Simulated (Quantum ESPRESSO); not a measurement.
# GdSi2: which magnetic order is lowest, part 3 of 3

Aim: find out which collinear order of GdSi2 costs least.

Quantum ESPRESSO 7.5; PBE; plane waves with SSSP 1.3 efficiency PBE potentials, no spin-orbit coupling.

So far. Step 8 (Ranking): An order is kept where moments of 0.15 μB or more survive with the typed signs; meshes match where a doubled cell samples the same k points as the first cell.

## (10) Another way to count moments

Level of this step: PBE; plane waves with SSSP 1.3 efficiency PBE potentials, no spin-orbit coupling, projections on orthogonalised atomic orbitals (Quantum ESPRESSO).

projwfc.x projects the saved states on orthogonalised atomic orbitals of the pseudopotential files.

The program printed:

```text
[banner, memory and clock lines left out]
Program PROJWFC v.7.5 starts

     [... lines left out ...]
     file Gd.paw.z_18.atompaw.wentzcovitch.v1.2.upf: wavefunction(s)  6S 0P 5D 0D 4F 0F renormalized
     file Gd.paw.z_18.atompaw.wentzcovitch.v1.2.upf: wavefunction(s)  6S 0P 5D 0D 4F 0F renormalized

     IMPORTANT: XC functional enforced from input :
     Exchange-correlation= PBE
                           (   1   4   3   4   0   0   0)
     Any further DFT definition will be discarded
     Please, verify this is what you really want

     G-vector sticks info

     Gaussian broadening (read from input): ngauss,degauss=   0    0.010000

     Calling projwave ....

  Problem Sizes
  natomwfc =           80
  nbnd     =           40
  nkstot   =           60
  npwx     =         4733
  nkb      =          136

     Atomic states used for projection
     (read from pseudopotential files):

     state #   1: atom   1 (Gd1), wfc  1 (l=0 m= 1)
     state #   2: atom   1 (Gd1), wfc  2 (l=0 m= 1)
     state #   3: atom   1 (Gd1), wfc  3 (l=1 m= 1)
     state #   4: atom   1 (Gd1), wfc  3 (l=1 m= 2)
     state #   5: atom   1 (Gd1), wfc  3 (l=1 m= 3)
     state #   6: atom   1 (Gd1), wfc  4 (l=1 m= 1)
     state #   7: atom   1 (Gd1), wfc  4 (l=1 m= 2)
     state #   8: atom   1 (Gd1), wfc  4 (l=1 m= 3)
     state #   9: atom   1 (Gd1), wfc  5 (l=2 m= 1)
     state #  10: atom   1 (Gd1), wfc  5 (l=2 m= 2)
     state #  11: atom   1 (Gd1), wfc  5 (l=2 m= 3)
     state #  12: atom   1 (Gd1), wfc  5 (l=2 m= 4)
     state #  13: atom   1 (Gd1), wfc  5 (l=2 m= 5)
     state #  14: atom   1 (Gd1), wfc  6 (l=2 m= 1)
[...]
state #  53: atom   2 (Gd2), wfc  7 (l=3 m= 3)
     state #  54: atom   2 (Gd2), wfc  7 (l=3 m= 4)
     state #  55: atom   2 (Gd2), wfc  7 (l=3 m= 5)
     state #  56: atom   2 (Gd2), wfc  7 (l=3 m= 6)
     state #  57: atom   2 (Gd2), wfc  7 (l=3 m= 7)
     state #  58: atom   2 (Gd2), wfc  8 (l=3 m= 1)
     state #  59: atom   2 (Gd2), wfc  8 (l=3 m= 2)
     state #  60: atom   2 (Gd2), wfc  8 (l=3 m= 3)
     state #  61: atom   2 (Gd2), wfc  8 (l=3 m= 4)
     state #  62: atom   2 (Gd2), wfc  8 (l=3 m= 5)
     state #  63: atom   2 (Gd2), wfc  8 (l=3 m= 6)
     state #  64: atom   2 (Gd2), wfc  8 (l=3 m= 7)
     state #  65: atom   3 (Si ), wfc  1 (l=0 m= 1)
     state #  66: atom   3 (Si ), wfc  2 (l=1 m= 1)
     state #  67: atom   3 (Si ), wfc  2 (l=1 m= 2)
     state #  68: atom   3 (Si ), wfc  2 (l=1 m= 3)
     state #  69: atom   4 (Si ), wfc  1 (l=0 m= 1)
     state #  70: atom   4 (Si ), wfc  2 (l=1 m= 1)
     state #  71: atom   4 (Si ), wfc  2 (l=1 m= 2)
     state #  72: atom   4 (Si ), wfc  2 (l=1 m= 3)
     state #  73: atom   5 (Si ), wfc  1 (l=0 m= 1)
     state #  74: atom   5 (Si ), wfc  2 (l=1 m= 1)
     state #  75: atom   5 (Si ), wfc  2 (l=1 m= 2)
     state #  76: atom   5 (Si ), wfc  2 (l=1 m= 3)
     state #  77: atom   6 (Si ), wfc  1 (l=0 m= 1)
     state #  78: atom   6 (Si ), wfc  2 (l=1 m= 1)
     state #  79: atom   6 (Si ), wfc  2 (l=1 m= 2)
     state #  80: atom   6 (Si ), wfc  2 (l=1 m= 3)

 [... projections of the bands left out ...]

Lowdin Charges:

     Atom #   1: total charge =  17.9623, s =  2.2422, p =  5.9428, d =  2.4566, f =  7.3207
                 spin up      =  12.4867, s =  1.1307,
                 spin up      =  12.4867, p =  2.9792, pz=  0.9960, px=  0.9916, py=  0.9916,
                 spin up      =  12.4867, d =  1.3635, dz2=  0.2946, dxz=  0.2813, dyz=  0.2813, dx2-y2=  0.2531, dxy=  0.2531,
                 spin up      =  12.4867, f =  7.0134, fz3=  1.0075, fxz2=  0.9991, fyz2=  0.9991, fzx2-zy2=  0.9958, fxyz=  0.9958, fx3-3xy2=  1.0126, f3yx2-y3=  1.0036,
                 spin down    =   5.4756, s =  1.1115,
                 spin down    =   5.4756, p =  2.9637, pz=  0.9894, px=  0.9871, py=  0.9871,
                 spin down    =   5.4756, d =  1.0931, dz2=  0.2180, dxz=  0.2266, dyz=  0.2266, dx2-y2=  0.2110, dxy=  0.2110,
[...]
spin up      =   5.4756, s =  1.1115,
                 spin up      =   5.4756, p =  2.9637, pz=  0.9894, px=  0.9871, py=  0.9871,
                 spin up      =   5.4756, d =  1.0931, dz2=  0.2180, dxz=  0.2266, dyz=  0.2266, dx2-y2=  0.2110, dxy=  0.2110,
                 spin up      =   5.4756, f =  0.3073, fz3=  0.0521, fxz2=  0.0299, fyz2=  0.0299, fzx2-zy2=  0.0652, fxyz=  0.0652, fx3-3xy2=  0.0277, f3yx2-y3=  0.0373,
                 spin down    =  12.4867, s =  1.1307,
                 spin down    =  12.4867, p =  2.9792, pz=  0.9960, px=  0.9916, py=  0.9916,
                 spin down    =  12.4867, d =  1.3634, dz2=  0.2946, dxz=  0.2813, dyz=  0.2813, dx2-y2=  0.2531, dxy=  0.2531,
                 spin down    =  12.4867, f =  7.0134, fz3=  1.0075, fxz2=  0.9991, fyz2=  0.9991, fzx2-zy2=  0.9958, fxyz=  0.9958, fx3-3xy2=  1.0126, f3yx2-y3=  1.0036,
                 polarization =  -7.0111, s = -0.0192, p = -0.0155, d = -0.2703, f = -6.7061
     Atom #   3: total charge =   3.9576, s =  1.1283, p =  2.8293, d =  0.0000, f =  0.0000
                 spin up      =   1.9788, s =  0.5641,
                 spin up      =   1.9788, p =  1.4147, pz=  0.5377, px=  0.4385, py=  0.4385,
                 spin up      =   1.9788, d =  0.0000, dz2=  0.0000, dxz=  0.0000, dyz=  0.0000, dx2-y2=  0.0000, dxy=  0.0000,
                 spin up      =   1.9788, f =  0.0000, fz3=  0.0000, fxz2=  0.0000, fyz2=  0.0000, fzx2-zy2=  0.0000, fxyz=  0.0000, fx3-3xy2=  0.0000, f3yx2-y3=  0.0000,
                 spin down    =   1.9788, s =  0.5641,
                 spin down    =   1.9788, p =  1.4147, pz=  0.5377, px=  0.4385, py=  0.4385,
                 spin down    =   1.9788, d =  0.0000, dz2=  0.0000, dxz=  0.0000, dyz=  0.0000, dx2-y2=  0.0000, dxy=  0.0000,
                 spin down    =   1.9788, f =  0.0000, fz3=  0.0000, fxz2=  0.0000, fyz2=  0.0000, fzx2-zy2=  0.0000, fxyz=  0.0000, fx3-3xy2=  0.0000, f3yx2-y3=  0.0000,
                 polarization =   0.0000, s =  0.0000, p =  0.0000, d =  0.0000, f =  0.0000
     Atom #   4: total charge =   3.9576, s =  1.1283, p =  2.8293, d =  0.0000, f =  0.0000
                 spin up      =   1.9788, s =  0.5641,
                 spin up      =   1.9788, p =  1.4147, pz=  0.5377, px=  0.4385, py=  0.4385,
                 spin up      =   1.9788, d =  0.0000, dz2=  0.0000, dxz=  0.0000, dyz=  0.0000, dx2-y2=  0.0000, dxy=  0.0000,
                 spin up      =   1.9788, f =  0.0000, fz3=  0.0000, fxz2=  0.0000, fyz2=  0.0000, fzx2-zy2=  0.0000, fxyz=  0.0000, fx3-3xy2=  0.0000, f3yx2-y3=  0.0000,
                 spin down    =   1.9788, s =  0.5641,
                 spin down    =   1.9788, p =  1.4147, pz=  0.5377, px=  0.4385, py=  0.4385,
                 spin down    =   1.9788, d =  0.0000, dz2=  0.0000, dxz=  0.0000, dyz=  0.0000, dx2-y2=  0.0000, dxy=  0.0000,
                 spin down    =   1.9788, f =  0.0000, fz3=  0.0000, fxz2=  0.0000, fyz2=  0.0000, fzx2-zy2=  0.0000, fxyz=  0.0000, fx3-3xy2=  0.0000, f3yx2-y3=  0.0000,
                 polarization =   0.0000, s =  0.0000, p =  0.0000, d =  0.0000, f =  0.0000
     Atom #   5: total charge =   3.9576, s =  1.1283, p =  2.8293, d =  0.0000, f =  0.0000
                 spin up      =   1.9788, s =  0.5641,
                 spin up      =   1.9788, p =  1.4147, pz=  0.5377, px=  0.4385, py=  0.4385,
                 spin up      =   1.9788, d =  0.0000, dz2=  0.0000, dxz=  0.0000, dyz=  0.0000, dx2-y2=  0.0000, dxy=  0.0000,
                 spin up      =   1.9788, f =  0.0000, fz3=  0.0000, fxz2=  0.0000, fyz2=  0.0000, fzx2-zy2=  0.0000, fxyz=  0.0000, fx3-3xy2=  0.0000, f3yx2-y3=  0.0000,
                 spin down    =   1.9788, s =  0.5641,
                 spin down    =   1.9788, p =  1.4147, pz=  0.5377, px=  0.4385, py=  0.4385,
                 spin down    =   1.9788, d =  0.0000, dz2=  0.0000, dxz=  0.0000, dyz=  0.0000, dx2-y2=  0.0000, dxy=  0.0000,
                 spin down    =   1.9788, f =  0.0000, fz3=  0.0000, fxz2=  0.0000, fyz2=  0.0000, fzx2-zy2=  0.0000, fxyz=  0.0000, fx3-3xy2=  0.0000, f3yx2-y3=  0.0000,
                 polarization =   0.0000, s =  0.0000, p =  0.0000, d =  0.0000, f =  0.0000
     Atom #   6: total charge =   3.9576, s =  1.1283, p =  2.8293, d =  0.0000, f =  0.0000
                 spin up      =   1.9788, s =  0.5641,
                 spin up      =   1.9788, p =  1.4147, pz=  0.5377, px=  0.4385, py=  0.4385,
                 spin up      =   1.9788, d =  0.0000, dz2=  0.0000, dxz=  0.0000, dyz=  0.0000, dx2-y2=  0.0000, dxy=  0.0000,
                 spin up      =   1.9788, f =  0.0000, fz3=  0.0000, fxz2=  0.0000, fyz2=  0.0000, fzx2-zy2=  0.0000, fxyz=  0.0000, fx3-3xy2=  0.0000, f3yx2-y3=  0.0000,
                 spin down    =   1.9788, s =  0.5641,
                 spin down    =   1.9788, p =  1.4147, pz=  0.5377, px=  0.4385, py=  0.4385,
                 spin
```

Wall time 6.3 s (4 MPI ranks of Intel Xeon 6975P-C (Granite Rapids), shared host); peak memory 0.49 GiB.

```tsv
atom	moment in the sphere (μB)	Löwdin moment (μB)	Löwdin charge (e)
Gd1	6.944	7.011	17.962
Gd2	-6.944	-7.011	17.962
Si3	0.000	0.000	3.958
Si4	0.000	0.000	3.958
Si5	0.000	0.000	3.958
Si6	0.000	0.000	3.958
```

## (11) Outcome

```yaml
lowest_state_found: antiferromagnetic (from antiferro q=(0,0,1/2) +-)
largest_site_moment: 6.94 μB
next_state_with_moments: antiferromagnetic, 28.8 meV a seeded atom higher
state_without_moments: 6520 meV a seeded atom higher
```

**Reading.** Forming the moments gains more than four times the spread of the orders, as local moments do. The smearing terms TS of the orders run from 108 to 132 meV a seeded atom, so the differences would change at a smaller width: an order with a larger TS is lowered more by the smearing. The largest moment reads 6.94 μB in the sphere and 7.01 μB by Löwdin projection; a site moment hangs on how space is shared out. This is the lowest of 5 collinear or spinless starts, no proof of the ground state. The 4f shell is half filled, so the spin-only picture is fair. Without a U the 4f states are treated as itinerant, which they seldom are. Energies are free energies at an electronic temperature of 1580 K, which lowers moments and differences where the moments are itinerant.

[Logs and program files are shortened in this print: banners, set-up blocks, solver, clock and traceback lines can be left out without a mark of their own.]

[Logs are printed without paths, hosts, clocks, repeated set-up lines and the standing remarks that a program may print on its own settings, such as how far it seeks lower states.]

[Hosts, paths, dates, database ids (printed as entryN), source tags and the programs' standing remarks are cut or masked in the printed files.]

[Where a cell is said to come from a database of computed structures, the database is the Materials Project.]
